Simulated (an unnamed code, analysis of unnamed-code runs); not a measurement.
# Migration in NaAsF6 (R-3): V_F hop (2.5 Å), charge +1, part 2 of 2

Wanted: path and barrier of a jump of F in NaAsF6 (R-3) at charge +1. The case: V_F hop (2.5 Å), in a cell of 64 host atoms with 1 F taken out.

unnamed code; plane-wave PAW DFT, PBEsol; nudged elastic band between two relaxed defect structures at fixed charge in a uniform background.

So far: Starting point; Relaxation of the start point, charge +1; Relaxation of the end point, charge +1.

**4. Nudged elastic band, charge +1**

5 movable images are laid between the ends on a pair-potential path, which keeps atoms from colliding in the first guess. Each image feels the true force across the path and a spring force along it. The highest image is set to climb to the top of the path.

This step: plane-wave PAW DFT, PBEsol; nudged elastic band between two relaxed defect structures at fixed charge in a uniform background.

qp1.neb/input.yaml

```yaml
crystal:
  lattice:
    - [5.38043959, 3.10639824, 9.45773351]
    - [-5.38043959, 3.10639824, 9.45773351]
    - [0.0, -6.21279649, 9.45773351]
  atoms:
    - { symbol: Na, position: [0.25059032, 0.24953985, 0.25110205] }
    - { symbol: As, position: [-0.0018062, -0.00028335, 0.00168589] }
    - { symbol: F, position: [0.11108337, 0.44741987, 0.34009181] }
    - { symbol: F, position: [0.44799697, 0.33944715, 0.10835307] }
    - { symbol: F, position: [0.33858043, 0.10956368, 0.449782] }
    - { symbol: F, position: [0.39871823, 0.05868672, 0.15120588] }
    - { symbol: F, position: [0.05802995, 0.1525464, 0.39888396] }
    - { symbol: F, position: [0.1536917, 0.40063594, 0.05821344] }
    - { symbol: Na, position: [0.2150756, 0.23156254, 0.77732798] }
    - { symbol: As, position: [0.00285728, -0.0042303, 0.50149772] }
    - { symbol: F, position: [0.10917666, 0.43822069, 0.8470709] }
    - { symbol: F, position: [0.34058715, 0.11017583, 0.9422747] }
    - { symbol: F, position: [0.39564175, 0.05562743, 0.66016292] }
    - { symbol: F, position: [-0.00455657, 0.18444588, 0.91941328] }
    - { symbol: F, position: [0.1532101, 0.3927319, 0.56117436] }
    - { symbol: Na, position: [0.23984065, 0.76305307, 0.23173583] }
    - { symbol: As, position: [-0.00163597, 0.4994715, 0.00162772] }
    - { symbol: F, position: [0.10911886, 0.94311617, 0.34201736] }
    - { symbol: F, position: [0.44146254, 0.84566813, 0.10610719] }
    - { symbol: F, position: [0.34810801, 0.59393758, 0.45458418] }
    - { symbol: F, position: [0.39471451, 0.55533813, 0.15760026] }
    - { symbol: F, position: [0.0546129, 0.6576201, 0.39888346] }
    - { symbol: F, position: [0.1712257, 0.93081327, 0.0192872] }
    - { symbol: Na, position: [0.23211351, 0.76693974, 0.76549146] }
    - { symbol: As, position: [-0.00040692, 0.50028895, 0.49883413] }
    - { symbol: F, position: [0.09420884, 0.98540546, 0.82277389] }
    - { symbol: F, position: [0.4399929, 0.84495971, 0.60814483] }
    - { symbol: F, position: [0.34334245, 0.60148019, 0.94626579] }
    - { symbol: F, position: [0.40304888, 0.54528674, 0.65441855] }
    - { symbol: F, position: [0.05082657, 0.65924592, 0.89167054] }
    - { symbol: F, position: [0.16102672, 0.88703441, 0.55710046] }
    - { symbol: Na, position: [0.76554197, 0.22984308, 0.24207007] }
    - { symbol: As, position: [0.49979647, 0.00207654, -0.00441595] }
    - { symbol: F, position: [0.59846844, 0.44002974, 0.35514449] }
    - { symbol: F, position: [0.94594545, 0.33963147, 0.11177876] }
    - { symbol: F, position: [0.8450181, 0.10422471, 0.4458355] }
    - { symbol: F, position: [0.90232594, 0.01406004, 0.18046138] }
    - { symbol: F, position: [0.55522964, 0.15784828, 0.39621575] }
    - { symbol: F, position: [0.65902516, 0.39422107, 0.05612455] }
    - { symbol: Na, position: [0.76170004, 0.23372997, 0.76722986] }
    - { symbol: As, position: [0.49772655, 0.00137161, 0.50185825] }
    - { symbol: F, position: [0.60778787, 0.44052196, 0.84446482] }
    - { symbol: F, position: [0.94467953, 0.34280854, 0.59901033] }
    - { symbol: F, position: [0.82527194, 0.06846328, 0.9838834] }
    - { symbol: F, position: [0.89707167, 0.04835476, 0.66095725] }
    - { symbol: F, position: [0.55762978, 0.15875711, 0.88480993] }
    - { symbol: F, position: [0.65696468, 0.39961012, 0.54845411] }
    - { symbol: Na, position: [0.77727851, 0.77304551, 0.22206697] }
    - { symbol: As, position: [0.50133221, 0.4977726, 0.00108976] }
    - { symbol: F, position: [0.59980743, 0.94785184, 0.34325907] }
    - { symbol: F, position: [1.00082844, 0.81505172, 0.08371641] }
    - { symbol: F, position: [0.84590443, 0.60789215, 0.43678231] }
    - { symbol: F, position: [0.88721023, 0.56086817, 0.15615081] }
    - { symbol: F, position: [0.56000106, 0.68333333, 0.37595692] }
    - { symbol: F, position: [0.65926365, 0.89463991, 0.04818055] }
    - { symbol: Na, position: [0.75034532, 0.7485042, 0.74895011] }
    - { symbol: As, position: [0.51244353, 0.52868933, 0.48020485] }
    - { symbol: F, position: [0.60081465, 0.9453065, 0.84006839] }
    - { symbol: F, position: [0.94781746, 0.8389295, 0.60412781] }
    - { symbol: F, position: [0.84302723, 0.59836088, 0.94497372] }
    - { symbol: F, position: [0.88824385, 0.5529103, 0.65782246] }
    - { symbol: F, position: [0.55434199, 0.6563516, 0.89374527] }
    - { symbol: F, position: [0.6568642, 0.89297666, 0.55396901] }
total_charge: 1
basis:
  ecutwfc: 420
  xc_grid: 2
hamiltonian:
  xc: pbesol
kpoints:
  mp_grid: { grid: [1, 1, 1], shift: [0.25, 0.25, 0.25] }
scf:
  occupations: { method: fixed }
  max_iter: 100
output:
  forces: true
neb:
  images: 5
  f_tol: 0.04
  climbing: true
  initial_path: idpp
  max_iterations: 45
  order_check: false
  final_atoms:
    - { symbol: Na, position: [0.25148289, 0.25042281, 0.24894847] }
    - { symbol: As, position: [-0.00081655, -0.00280261, 0.00189033] }
[... 6 atom lines left out ...]
    - { symbol: Na, position: [0.22158357, 0.22735706, 0.76868016] }
[... 5 atom lines left out ...]
    - { symbol: F, position: [0.15793256, 0.39568089, 0.55621869] }
[... 4 atom lines left out ...]
    - { symbol: F, position: [0.33638249, 0.61915795, 0.45723812] }
    - { symbol: F, position: [0.39495044, 0.55608636, 0.16363626] }
[... 7 atom lines left out ...]
    - { symbol: F, position: [0.38208114, 0.55447335, 0.67493904] }
[... 2 atom lines left out ...]
    - { symbol: Na, position: [0.77608356, 0.21536542, 0.23592784] }
[... 1 atom line left out ...]
    - { symbol: F, position: [0.51732228, 0.36505257, 0.50072551] }
[... 1 atom line left out ...]
    - { symbol: F, position: [0.84269572, 0.11230865, 0.44300005] }
[... 1 atom line left out ...]
    - { symbol: F, position: [0.56461497, 0.14479306, 0.38822298] }
[... 8 atom lines left out ...]
    - { symbol: F, position: [0.64835209, 0.42572437, 0.56007777] }
[... 6 atom lines left out ...]
    - { symbol: F, position: [0.57314763, 0.64855175, 0.35672394] }
[... 2 atom lines left out ...]
    - { symbol: As, position: [0.49155934, 0.52239072, 0.50994842] }
[... 5 atom lines left out ...]
    - { symbol: F, position: [0.65992912, 0.88077806, 0.55097532] }
```

Started as:

```
$ dft run input.yaml --threads 32 --pin off --max-ram 84787MiB --backend cuda --events-out ev --progress --plain --runs-dir out --max-vram 78GiB
```

Numbers of over 12 decimals in the logs are rounded to 6 here.

The program printed:

```text
Warning: neb: disabling space-group detection — the band's intermediate images generally break the endpoint symmetry, so the full k-mesh is solved, and no spatial operation symmetrises the density, ex [...]
[...]
Crystal: 63 atoms, lattice volume = 948.447 Å³
Basis set: ecut = 420 eV, 18487 PW (Γ), exchange–correlation on 160×160×160 points (8 copies of the dense FFT grid, shifted against one another)
Bands: 323, of which v1, the nominal top of the filled ones, is band 260 counted from 1 (259 counted from 0)
[...]
k-points: 1
[...]
SCF iter   1: F=—  HF=-87953.079933 eV  |F-HF|=—  |Δ(HF+E_count)|=         —  Δρ=8.18e-3  dr2=5.80e-1  ethr=1.77e-3  ⟨swp⟩=4.0  Hψ=1196  notcnv=0  defer=55
[...]
SCF iter   2: F=—  HF=-87952.911165 eV  |F-HF|=—  |Δ(HF+E_count)|=   1.69e-1  Δρ=2.18e-3  dr2=5.50e-2  ethr=1.12e-4  ⟨swp⟩=3.0  Hψ=548  notcnv=0  defer=61
[...]
SCF iter  10: F=-87952.889612 eV  HF=-87952.889612 eV  |F-HF|=2.64e-8  |Δ(HF+E_count)|=   1.00e-8  Δρ=1.78e-6  dr2=2.53e-8  ethr=1.92e-11  ⟨swp⟩=3.0  Hψ=1043  notcnv=0
SCF 1 converged in 10 iterations: F = -87952.889612 eV  dr2 = 2.53e-8
[...]
SCF 9 converged in 8 iterations: F = -87952.902248 eV  dr2 = 6.02e-8
[...]
SCF 41 converged in 7 iterations: F = -87952.974497 eV  dr2 = 2.50e-8
[...]
SCF converged after 6 iterations
[...]
```

It took 17 s on 1 × NVIDIA GB200 with 32 threads of Arm Neoverse V2, shared host; peak memory 2.1 GiB.

Reading the cycles: dr2 is the Hartree energy of the density residual (eV), the measure of convergence; HF is the Harris–Foulkes estimate of the energy, which meets the free energy F at convergence.

The path, image by image:

| image | path (Å) | energy (eV) | F34: x, y, z (Å) |
| --- | --- | --- | --- |
| 0 | 0.000 | 0.0000 | 0.852, 1.020, 13.181 |
| 1 | 0.046 | 0.0000 | 0.851, 1.012, 13.176 |
| 2 | 0.477 | -0.0370 | 0.893, 0.769, 13.096 |
| 3 | 0.909 | -0.0730 | 0.916, 0.421, 13.066 |
| 4 | 1.341 | -0.0840 | 0.919, 0.135, 13.081 |
| 5 | 1.773 | -0.0880 | 0.882, -0.123, 13.100 |
| 6 | 2.205 | -0.0880 | 0.819, -0.370, 13.081 |

Numbers from this step:

- free energy: -87952.8901 eV
- barrier forward: 0 eV
- barrier backward: 0.08847 eV
- end less start: -0.08847 eV
- hop length: 1.393 Å

Track of the atom that was set to move:

```
image  x (Å)   y (Å)  z (Å)  nearest neighbour  distance (Å)
    0  0.852    1.02  13.18                 As         1.713
    1  0.851   1.012  13.18                 As         1.713
    2  0.893   0.769   13.1                 As         1.705
    3  0.916   0.421  13.07                 As         1.699
    4  0.919   0.135  13.08                 As         1.696
    5  0.882  -0.123   13.1                 As         1.694
    6  0.819   -0.37  13.08                 As         1.693
```

The band met its tolerance of 0.04 eV/Å after 8 iterations, with image 0 on top (the start counts as 0). F34, which moves farthest between the ends, has 1 As at 1.71 Å nearest at the start and 1 As at 1.71 Å at the top.

**5. Band with another choice: the other initial path**

Another first guess tests whether the band finds the same path.

This step: plane-wave PAW DFT, PBEsol; nudged elastic band between two relaxed defect structures at fixed charge in a uniform background.

qp1.try0/input.yaml, as its differences from qp1.neb/input.yaml of step 4:

```diff
@@ -86,4 +86,4 @@
   climbing: true
-  initial_path: idpp
-  max_iterations: 45
+  initial_path: linear
+  max_iterations: 30
   order_check: false
```

The program printed:

```text
[...]
Crystal: 63 atoms, lattice volume = 948.447 Å³
Basis set: ecut = 420 eV, 18487 PW (Γ), exchange–correlation on 160×160×160 points (8 copies of the dense FFT grid, shifted against one another)
Bands: 323, of which v1, the nominal top of the filled ones, is band 260 counted from 1 (259 counted from 0)
[...]
k-points: 1
[...]
SCF iter   1: F=—  HF=-87953.079933 eV  |F-HF|=—  |Δ(HF+E_count)|=         —  Δρ=8.18e-3  dr2=5.80e-1  ethr=1.77e-3  ⟨swp⟩=4.0  Hψ=1196  notcnv=0  defer=55
[...]
SCF iter   2: F=—  HF=-87952.911165 eV  |F-HF|=—  |Δ(HF+E_count)|=   1.69e-1  Δρ=2.18e-3  dr2=5.50e-2  ethr=1.12e-4  ⟨swp⟩=3.0  Hψ=548  notcnv=0  defer=61
[...]
SCF iter  10: F=-87952.889612 eV  HF=-87952.889612 eV  |F-HF|=2.64e-8  |Δ(HF+E_count)|=   1.00e-8  Δρ=1.78e-6  dr2=2.53e-8  ethr=1.92e-11  ⟨swp⟩=3.0  Hψ=1043  notcnv=0
SCF 1 converged in 10 iterations: F = -87952.889612 eV  dr2 = 2.53e-8
[...]
SCF 9 converged in 8 iterations: F = -87952.872091 eV  dr2 = 4.24e-8
[...]
SCF 47 converged in 6 iterations: F = -87952.978115 eV  dr2 = 8.05e-8
[...]
SCF converged after 6 iterations
[...]
```

Wall time 16 s (1 × NVIDIA GB200 with 32 threads); peak memory 2.2 GiB.

The change under test: the other initial path; step limits can differ too, as the input shows.

The path, image by image:

```csv
image,path (Å),energy (eV),"F34: x, y, z (Å)"
0,0.000,0.0000,"0.852, 1.020, 13.181"
1,0.018,0.0000,"0.852, 1.006, 13.177"
2,0.456,-0.0370,"0.891, 0.763, 13.096"
3,0.901,-0.0750,"0.929, 0.420, 13.056"
4,1.347,-0.0850,"0.928, 0.147, 13.081"
5,1.794,-0.0880,"0.886, -0.121, 13.104"
6,2.240,-0.0880,"0.819, -0.370, 13.081"
```

Read from the output:

* free energy: -87952.8899 eV
* barrier forward: 0 eV
* barrier backward: 0.08847 eV
* end less start: -0.08847 eV
* hop length: 1.393 Å

Track of the atom that was set to move:

| image | x (Å) | y (Å) | z (Å) | nearest neighbour | distance (Å) |
| --- | --- | --- | --- | --- | --- |
| 0 | 0.852 | 1.02 | 13.18 | As | 1.713 |
| 1 | 0.852 | 1.006 | 13.18 | As | 1.712 |
| 2 | 0.891 | 0.763 | 13.1 | As | 1.704 |
| 3 | 0.929 | 0.42 | 13.06 | As | 1.698 |
| 4 | 0.928 | 0.147 | 13.08 | As | 1.696 |
| 5 | 0.886 | -0.121 | 13.1 | As | 1.694 |
| 6 | 0.819 | -0.37 | 13.08 | As | 1.693 |

This gives 0.000 eV against the band's 0.000 eV, in 10 iterations against 8.

**6. What came out**

| Quantity | Value |
| --- | --- |
| end less start | -0.09 eV |
| hop length | 1.39 Å |
| band iterations, as the log counts them | 8 |

**Reading.** No image lies above both ends, so there is no barrier between them: the higher end is not a stable place at this charge. No image-charge correction is applied; it largely cancels along a path if the charge stays localised alike. Keep in mind: one k-point off the zone centre stands for the whole zone.

[Logs are printed without paths, hosts, clocks, repeated set-up lines and the standing remarks that a program may print on its own settings, such as how far it seeks lower states.]

[Hosts, paths, dates, database ids (printed as entryN), source tags and the programs' standing remarks are cut or masked in the printed files.]
